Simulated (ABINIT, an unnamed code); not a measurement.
## A GW run on LiTaO3 (R3c) in ABINIT, with inputs changed

A base run on LiTaO3 (R3c), then changed inputs.

Method: LDA and many-body steps on it, plane waves, in ABINIT 10.8.3.

## (1) Set-up

It takes space group R3c (No. 161, trigonal). Conventional cell: a = 5.154 Å, b = 5.154 Å, c = 13.783 Å, α = 90.00°, β = 90.00°, γ = 120.00°. Li has 6 O at 2.04 to 2.31 Å nearest. Nearest to Ta lie 6 O at 1.91 to 2.07 Å. O has 2 Ta at 1.91 to 2.07 Å and 2 Li at 2.04 to 2.31 Å nearest. Farther neighbours and most contacts between anions are not listed.

The cell and positions come from the Crystallography Open Database and are kept as given unless a step says otherwise. Spin-orbit coupling is left out unless a step names it.

## (2) Screening, 4×4×4 mesh, 232 bands, screening to 141.5 eV

This step: ABINIT 10.8.3; RPA screening on LDA, plane waves, norm-conserving pseudopotentials.

The RPA dielectric matrix is built and inverted for each q.

run.abi

```
acell 3*1.0 Angstrom
rprim 
  2.576999999999 1.487831643701 4.594333333300
  -2.576999999999 1.487831643701 4.594333333300
  -0.000000000000 -2.975663287402 4.594333333300
ntypat 3
znucl 3 73 8
natom 10
typat 1 1 2 2 3 3 3 3 3 3
xred 
  0.280800000000 0.280800000000 0.280800000000
  0.780800000000 0.780800000000 0.780800000000
  0.000900000000 0.000900000000 0.000900000000
  0.500900000000 0.500900000000 0.500900000000
  0.119270000000 0.363700000000 0.726430000000
  0.726430000000 0.119270000000 0.363700000000
  0.363700000000 0.726430000000 0.119270000000
  0.226430000000 0.863700000000 0.619270000000
  0.863700000000 0.619270000000 0.226430000000
  0.619270000000 0.226430000000 0.863700000000
pp_dirpath "pseudos"
pseudos "Li.upf, Ta.upf, O.upf"
ecut 36
ngkpt 4 4 4
nshiftk 1
shiftk 0 0 0
kptopt 1
chksymbreak 0
istwfk *1
occopt 1
irdwfk 1
optdriver 3
nband 232
ecuteps 5.2
inclvkb 2
awtr 1
symchi 1
indata_prefix "in"
outdata_prefix "out"
tmpdata_prefix "tmp"
```

On the command line:

```console
$ OMP_NUM_THREADS=1 mpirun -n 16 abinit run.abi > log
```

Output:

```text
.Version 10.8.3 of ABINIT. v10.8.2 released Aug 2026.

 Symmetries : space group R3 c (#161); Bravais hR (rhombohedral)
[... echo of the input left out ...]
== DATASET  1 ==================================================================
-   mpi_nproc: 16, omp_nthreads: 1 (-1 if OMP is not activated)

--- !DatasetInfo
iteration_state: {dtset: 1, }
dimensions: {natom: 10, nkpt: 13, mband: 232, nsppol: 1, nspinor: 1, nspden: 1, mpw: 7373, }
cutoff_energies: {ecut:  36.0, pawecutdg:  -1.0, }
electrons: {nelect:   6.80000000E+01, charge:   0.00000000E+00, occopt:   1.00000000E+00, tsmear:   1.00000000E-02, }

 SCREENING: Calculation of the susceptibility and dielectric matrices

 Based on a program developped by R.W. Godby, V. Olevano, G. Onida, and L. Reining.
 Incorporated in ABINIT by V. Olevano, G.-M. Rignanese, and M. Torrent.
.Using double precision arithmetic ; gwpc =  8

[... cell and pseudopotentials left out ...]
--------------------------------------------------------------------------------

 ==== K-mesh for the wavefunctions ====
 Number of points in the irreducible wedge :    13
[... list of points left out ...]
 Together with  6 symmetry operations and time-reversal symmetry
 yields    64 points in the full Brillouin Zone.

 ==== Q-mesh for the screening function ====
 Number of points in the irreducible wedge :    13
[... list of points left out ...]
 Together with  6 symmetry operations and time-reversal symmetry
 yields    64 points in the full Brillouin Zone.

 setmesh: FFT mesh size selected  =    40x   40x   40
          total number of points  =        64000

 vcoul_init : cutoff-mode = AUXILIARY_FUNCTION
 q-points for optical limit:   1
     1)      0.000010    0.000020    0.000030

- screening: taking advantage of time-reversal symmetry
- Maximum band index for partially occupied states nbvw = 34
- Remaining bands to be divided among processors   nbcw = 198
- Number of bands treated by each node ~12

 Number of electrons calculated from density =   68.0000; Expected =   68.0000
 average of density, n =  0.095339
 r_s =    1.3579
 omega_plasma =   29.7845 [eV]

 calculating chi0 at frequencies [eV] :
  1    0.000000E+00    0.000000E+00
  2    0.000000E+00    2.978453E+01

--------------------------------------------------------------------------------
  q-point number  1        q = ( 0.000000, 0.000000, 0.000000) [r.l.u.]
--------------------------------------------------------------------------------
[... chi0 elements left out ...]
 For q-point:  0.000010 0.000020 0.000030
  dielectric constant =   4.9194
  dielectric constant without local fields =   5.3449

  Average fulfillment of the sum rule on Im[epsilon] for q-point    1 :     73.03  [%]
[... wings left out ...]
  q-point number  2        q = ( 0.250000, 0.000000, 0.000000) [r.l.u.]
--------------------------------------------------------------------------------
[... chi0 elements left out ...]
  Average fulfillment of the sum rule on Im[epsilon] for q-point    2 :     81.48  [%]

 [... 11 further q-points ...]
```

Wall time 5 min (16 MPI ranks of Arm Neoverse V2, shared host); peak memory 14 GiB.

This step gave:

```
ε∞ with local fields, on this mesh, along the program's q direction : 4.919
the same without local fields                                       : 5.345
plasma frequency                                                    : 29.78 eV
plane waves in the screening matrix                                 : 405
```

Local fields lower ε∞ by 8 %.

## (3) Base

The self-energy is evaluated for the states that the input lists, and the levels follow from it, in one-shot runs by the linearised quasiparticle equation.

This step: G0W0 on LDA, plane waves, norm-conserving pseudopotentials.

run.abi, as its differences from that of step 2:

```diff
@@ -31,8 +31,15 @@
 irdwfk 1
-optdriver 3
+optdriver 4
 nband 232
+gwcalctyp 0
+ecutsigx 36
+symsigma 1
+nkptgw 1
+kptgw 
+  0.0000000000 0.0000000000 0.0000000000
+bdgw 
+  33 36
 ecuteps 5.2
-inclvkb 2
-awtr 1
-symchi 1
+irdscr 1
+ppmodel 1
 indata_prefix "in"
```

Output:

```text
.Version 10.8.3 of ABINIT. v10.8.2 released Aug 2026.

 Symmetries : space group R3 c (#161); Bravais hR (rhombohedral)
[... echo of the input left out ...]
== DATASET  1 ==================================================================
-   mpi_nproc: 16, omp_nthreads: 1 (-1 if OMP is not activated)

--- !DatasetInfo
iteration_state: {dtset: 1, }
dimensions: {natom: 10, nkpt: 13, mband: 232, nsppol: 1, nspinor: 1, nspden: 1, mpw: 7373, }
cutoff_energies: {ecut:  36.0, pawecutdg:  -1.0, }
electrons: {nelect:   6.80000000E+01, charge:   0.00000000E+00, occopt:   1.00000000E+00, tsmear:   1.00000000E-02, }

 SIGMA: Calculation of the GW corrections

 Based on a program developped by R.W. Godby, V. Olevano, G. Onida, and L. Reining.
 Incorporated in ABINIT by V. Olevano, G.-M. Rignanese, and M. Torrent.
.Using double precision arithmetic ; gwpc =  8

[... cell and pseudopotentials left out ...]
--------------------------------------------------------------------------------

 ==== K-mesh for the wavefunctions ====
 Number of points in the irreducible wedge :    13
[... list of points left out ...]
 Together with  6 symmetry operations and time-reversal symmetry
 yields    64 points in the full Brillouin Zone.

 ==== Q-mesh for screening function ====
 Number of points in the irreducible wedge :    13
[... list of points left out ...]
 Together with  6 symmetry operations and time-reversal symmetry
 yields    64 points in the full Brillouin Zone.

 vcoul_init : cutoff-mode = AUXILIARY_FUNCTION
 q-points for optical limit:   1
     1)      0.000010    0.000020    0.000030
 setmesh: FFT mesh size selected  =    60x   60x   60
          total number of points  =       216000

 Number of electrons calculated from density =   68.0000; Expected =   68.0000
 average of density, n =  0.095339
 r_s =    1.3579
 omega_plasma =   29.7845 [eV]

 === KS Band Gaps ===
  >>>> For spin  1
   Minimum direct gap =   3.8169 [eV], located at k-point      :   0.0000  0.0000  0.0000
   Fundamental gap    =   3.8169 [eV], Top of valence bands at :   0.0000  0.0000  0.0000
                                       Bottom of conduction at :   0.0000  0.0000  0.0000
 SIGMA fundamental parameters:
 PLASMON POLE MODEL  1
 number of plane-waves for SigmaX                 7325
 number of plane-waves for SigmaC and W            405
 number of plane-waves for wavefunctions          7325
 number of bands                                   232
 number of independent spin polarizations            1
 number of spinorial components                      1
 number of k-points in IBZ                          13
 number of q-points in IBZ                          13
 number of symmetry operations                       6
 number of k-points in BZ                           64
 number of q-points in BZ                           64
 number of frequencies for dSigma/dE                 9
 frequency step for dSigma/dE [eV]                0.25
 number of omega for Sigma on real axis              0
 max omega for Sigma on real axis  [eV]           0.00
 zcut for avoiding poles [eV]                     0.10

 EPSILON^-1 parameters (SCR file):
 dimension of the eps^-1 matrix on file            405
 dimension of the eps^-1 matrix used               405
 number of plane-waves for wavefunctions          7325
 number of bands                                   232
 number of q-points in IBZ                          13
 number of frequencies                               2
 number of real frequencies                          1
 number of imag frequencies                          1

 matrix elements of self-energy operator (all in [eV])

 Perturbative Calculation

--- !SelfEnergy_ee
iteration_state: {dtset: 1, }
kpoint     : [   0.000,    0.000,    0.000, ]
spin       : 1
KS_gap     :    3.817
QP_gap     :    5.720
Delta_QP_KS:    1.903
data: !SigmaeeData |
     Band     E0 <VxcDFT>   SigX SigC(E0)      Z dSigC/dE  Sig(E)    E-E0       E
       33   3.889 -19.694 -24.906   4.647   0.779  -0.284 -20.134  -0.440   3.449
       34   3.889 -19.694 -24.906   4.647   0.779  -0.284 -20.134  -0.440   3.449
       35   7.706 -15.964  -9.978  -4.218   0.828  -0.208 -14.500   1.463   9.169
       36   7.706 -15.964  -9.978  -4.218   0.828  -0.208 -14.500   1.463   9.169

== END DATASET(S) ==============================================================
================================================================================

 -outvars: echo values of variables after computation  --------
           etotal      0.0000000000E+00
            nband         232
             nkpt          13
          spgroup         161
 [... the other variables as echoed above ...]

 Calculation completed.
```

Run time: 9.2 s. Hardware: 16 MPI ranks; peak memory 6.5 GiB.

This step gave:

* G0W0 gap on the points computed: 5.720 eV
* starting gap on the mesh: 3.817 eV
* k of the valence top: 0, 0, 0
* k of the conduction bottom: 0, 0, 0
* Z at the valence top: 0.779
* Z at the conduction bottom: 0.828
* least direct G0W0 gap on the computed points: 5.720 eV

The gap on the mesh goes from 3.82 eV to 5.72 eV, a correction of +1.90 eV.

## (4) Smaller part of the screening matrix

run.abi, as its differences from that of step 3:

```diff
@@ -41,3 +41,3 @@
   33 36
-ecuteps 5.2
+ecuteps 2.6
 irdscr 1
```

Output:

```text
.Version 10.8.3 of ABINIT. v10.8.2 released Aug 2026.

 Symmetries : space group R3 c (#161); Bravais hR (rhombohedral)
[... echo of the input left out ...]
== DATASET  1 ==================================================================
-   mpi_nproc: 16, omp_nthreads: 1 (-1 if OMP is not activated)

--- !DatasetInfo
iteration_state: {dtset: 1, }
dimensions: {natom: 10, nkpt: 13, mband: 232, nsppol: 1, nspinor: 1, nspden: 1, mpw: 7373, }
cutoff_energies: {ecut:  36.0, pawecutdg:  -1.0, }
electrons: {nelect:   6.80000000E+01, charge:   0.00000000E+00, occopt:   1.00000000E+00, tsmear:   1.00000000E-02, }

 SIGMA: Calculation of the GW corrections

 Based on a program developped by R.W. Godby, V. Olevano, G. Onida, and L. Reining.
 Incorporated in ABINIT by V. Olevano, G.-M. Rignanese, and M. Torrent.
.Using double precision arithmetic ; gwpc =  8

[... cell and pseudopotentials left out ...]
--------------------------------------------------------------------------------

 ==== K-mesh for the wavefunctions ====
 Number of points in the irreducible wedge :    13
[... list of points left out ...]
 Together with  6 symmetry operations and time-reversal symmetry
 yields    64 points in the full Brillouin Zone.

 ==== Q-mesh for screening function ====
 Number of points in the irreducible wedge :    13
[... list of points left out ...]
 Together with  6 symmetry operations and time-reversal symmetry
 yields    64 points in the full Brillouin Zone.

 vcoul_init : cutoff-mode = AUXILIARY_FUNCTION
 q-points for optical limit:   1
     1)      0.000010    0.000020    0.000030
 setmesh: FFT mesh size selected  =    60x   60x   60
          total number of points  =       216000

 Number of electrons calculated from density =   68.0000; Expected =   68.0000
[...]
number of k-points in IBZ                          13
 number of q-points in IBZ                          13
 number of symmetry operations                       6
 number of k-points in BZ                           64
 number of q-points in BZ                           64
 number of frequencies for dSigma/dE                 9
 frequency step for dSigma/dE [eV]                0.25
 number of omega for Sigma on real axis              0
 max omega for Sigma on real axis  [eV]           0.00
 zcut for avoiding poles [eV]                     0.10

 EPSILON^-1 parameters (SCR file):
 dimension of the eps^-1 matrix on file            405
 dimension of the eps^-1 matrix used               145
 number of plane-waves for wavefunctions          7325
 number of bands                                   232
 number of q-points in IBZ                          13
 number of frequencies                               2
 number of real frequencies                          1
 number of imag frequencies                          1

 matrix elements of self-energy operator (all in [eV])

 Perturbative Calculation

--- !SelfEnergy_ee
iteration_state: {dtset: 1, }
kpoint     : [   0.000,    0.000,    0.000, ]
spin       : 1
KS_gap     :    3.817
QP_gap     :    5.858
Delta_QP_KS:    2.041
data: !SigmaeeData |
     Band     E0 <VxcDFT>   SigX SigC(E0)      Z dSigC/dE  Sig(E)    E-E0       E
       33   3.889 -19.694 -24.906   4.506   0.793  -0.261 -20.254  -0.560   3.329
       34   3.889 -19.694 -24.906   4.506   0.793  -0.261 -20.254  -0.560   3.329
       35   7.706 -15.964  -9.978  -4.205   0.832  -0.202 -14.482   1.481   9.187
       36   7.706 -15.964  -9.978  -4.205   0.832  -0.202 -14.482   1.481   9.187

== END DATASET(S) ==============================================================
================================================================================

 -outvars: echo values of variables after computation  --------
           etotal      0.0000000000E+00
            nband         232
             nkpt          13
          spgroup         161
 [... the other variables as echoed above ...]

 Calculation completed.
```

The job ended after 4.5 s (16 MPI ranks; peak memory 4.8 GiB; 70 s of CPU time).

Numbers from this step:

* G0W0 gap on the points computed: 5.858 eV
* starting gap on the mesh: 3.817 eV
* k of the valence top: 0, 0, 0
* k of the conduction bottom: 0, 0, 0
* Z at the valence top: 0.793
* Z at the conduction bottom: 0.832
* least direct G0W0 gap on the computed points: 5.858 eV

## (5) More bands than the file holds

run.abi, as its differences from that of step 4:

```diff
@@ -32,3 +32,3 @@
 optdriver 4
-nband 232
+nband 1557
 gwcalctyp 0
@@ -41,3 +41,3 @@
   33 36
-ecuteps 2.6
+ecuteps 5.2
 irdscr 1
```

Output:

```text
.Version 10.8.3 of ABINIT. v10.8.2 released Aug 2026.

 Symmetries : space group R3 c (#161); Bravais hR (rhombohedral)
================================================================================
 Values of the parameters that define the memory need of the present run
     intxc =       0    ionmov =       0      iscf =       7    lmnmax =       8
     lnmax =       8     mgfft =      60  mpssoang =       4    mqgrid =    3001
     natom =      10  nloc_mem =       1    nspden =       1   nspinor =       1
    nsppol =       1      nsym =       6    n1xccc =    2501    ntypat =       3
    occopt =       1   xclevel =       1
-    mband =        1557        mffmem =           1         mkmem =           1
       mpw =        7373          nfft =      216000          nkpt =          13
================================================================================
  Rough estimation (10% accuracy) of disk space for files :
================================================================================

--------------------------------------------------------------------------------
------------- Echo of variables that govern the present computation ------------
--------------------------------------------------------------------------------
 -outvars: echo values of preprocessed input variables --------
            acell      1.8897261259E+00  1.8897261259E+00  1.8897261259E+00 Bohr

             bdgw          33      36
      chksymbreak           0
             ecut      3.60000000E+01 Hartree
          ecuteps      5.20000000E+00 Hartree
         ecutsigx      3.60000000E+01 Hartree
          ecutwfn      3.60000000E+01 Hartree
-          fftalg         312
           irdscr           1
           irdwfk           1

              ixc       -1012
[...]
R(1)=  4.8698242  2.8115943  8.6820317  G(1)=  0.1026731  0.0592783  0.0383935
 R(2)= -4.8698242  2.8115943  8.6820317  G(2)= -0.1026731  0.0592783  0.0383935
 R(3)=  0.0000000 -5.6231887  8.6820317  G(3)=  0.0000000 -0.1185567  0.0383935
 Unit cell volume ucvol=  7.1324472E+02 bohr^3
 Angles (23,13,12)=  5.61709503E+01  5.61709503E+01  5.61709503E+01 degrees

--- Pseudopotential description ------------------------------------------------
- Li Generated using ONCVPSP code by D. R. Hamann
-  3.00000   3.00000  180309                  znucl, zion, pspdat
12 -1012 1 -1 1944                            pspcod,pspxc,lmax,lloc,mmax
     nproj     2     2     0     0
  pspatm : epsatm=    2.61415252
         --- l  ekb(1:nproj) -->
[...]
pspatm: atomic psp has been read  and splines computed

- Ta Generated using ONCVPSP code by D. R. Hamann
- 73.00000  13.00000  180309                  znucl, zion, pspdat
12 -1012 3 -1 1432                            pspcod,pspxc,lmax,lloc,mmax
     nproj     2     2     2     2
  pspatm : epsatm=   21.65286212
         --- l  ekb(1:nproj) -->
[...]
pspatm: atomic psp has been read  and splines computed

- O Generated using ONCVPSP code by D. R. Hamann
-  8.00000   6.00000  201201                  znucl, zion, pspdat
12 -1012 2 -1 926                             pspcod,pspxc,lmax,lloc,mmax
     nproj     2     2     1     0
  pspatm : epsatm=    6.27558587
         --- l  ekb(1:nproj) -->
             0    6.026028    0.816167
             1   -4.798959   -1.172522
             2   -1.033686
 pspatm: atomic psp has been read  and splines computed

   5.86075303E+03                                ecore*ucvol(ha*bohr**3)
--------------------------------------------------------------------------------

--- !ERROR
message: |
    Number of bands stored WFK file is less than required.
    WFK mband: 569, self-energy nband: 1557

--- !ERROR
message: |
    Number of bands stored WFK file is less than required.
    WFK mband: 569, self-energy nband: 1557

--- from the log ---
Number of bands stored WFK file is less than required.
    WFK mband: 569, self-energy nband: 1557
```

Wall time 2.3 s (16 MPI ranks); peak memory 0.06 GiB.

The run stopped with an error after 2.3 s.

The program's words: Number of bands stored WFK file is less than required. WFK mband: 569, self-energy nband: 1557

The fault put into this input: more bands than the file holds.

## (6) Side by side

Times are wall times on 16 MPI ranks of Arm Neoverse V2, shared host, good to a factor of about two. A run's time includes the screening step that it read.

```
                                 run   mesh  bands  screening cutoff (eV)  DFT gap (eV)  gap on the mesh (eV)  direct (eV)  ε∞ used     time
                                base  4×4×4    232                  141.5         3.817                 5.720        5.720     4.92  5.1 min
smaller part of the screening matrix  4×4×4    232                   70.7         3.817                 5.858        5.858     4.92  5.1 min
```

## (7) Results

| Quantity | Value |
| --- | --- |
| base | 5.720 eV |
| smaller part of the screening matrix | 5.858 eV |
| known limits | not at the basis limit; no spin-orbit coupling |

**Reading.** Smaller part of the screening matrix: +0.138 eV against base (keys changed: ecuteps). Bands and cutoff are finite, so the gap is not at the basis limit. The miss can reach some tenths of an eV and take either sign; the mesh is an error of its own. In the G0W0 runs levels were corrected at 1 k point alone, so a gap called «on the mesh» is the least over those, and an edge elsewhere would be missed. The many-body steps are scalar-relativistic: spin-orbit coupling is not in them.

[Paths, hosts, dates, memory and timing lines, banners, echoed tables and standing remarks are left out of the program output.]

[Logs are printed without paths, hosts, clocks, repeated set-up lines and the standing remarks that a program may print on its own settings, such as how far it seeks lower states.]

[Runs of the session that timed out or met a known fault of the program may be left out.]

[Hosts, paths, dates, database ids (printed as entryN), source tags and the programs' standing remarks are cut or masked in the printed files.]

[G0W0 gaps are taken among the corrected bands and points alone; a level outside them can change the order at an edge.]

[Where the unnamed code stands beside ABINIT at settings called matched, ABINIT's density can come from a denser mesh and the files from another edition; pairs whose starting gaps differed by over 0.03 eV were left out, so agreement reads better than it is.]
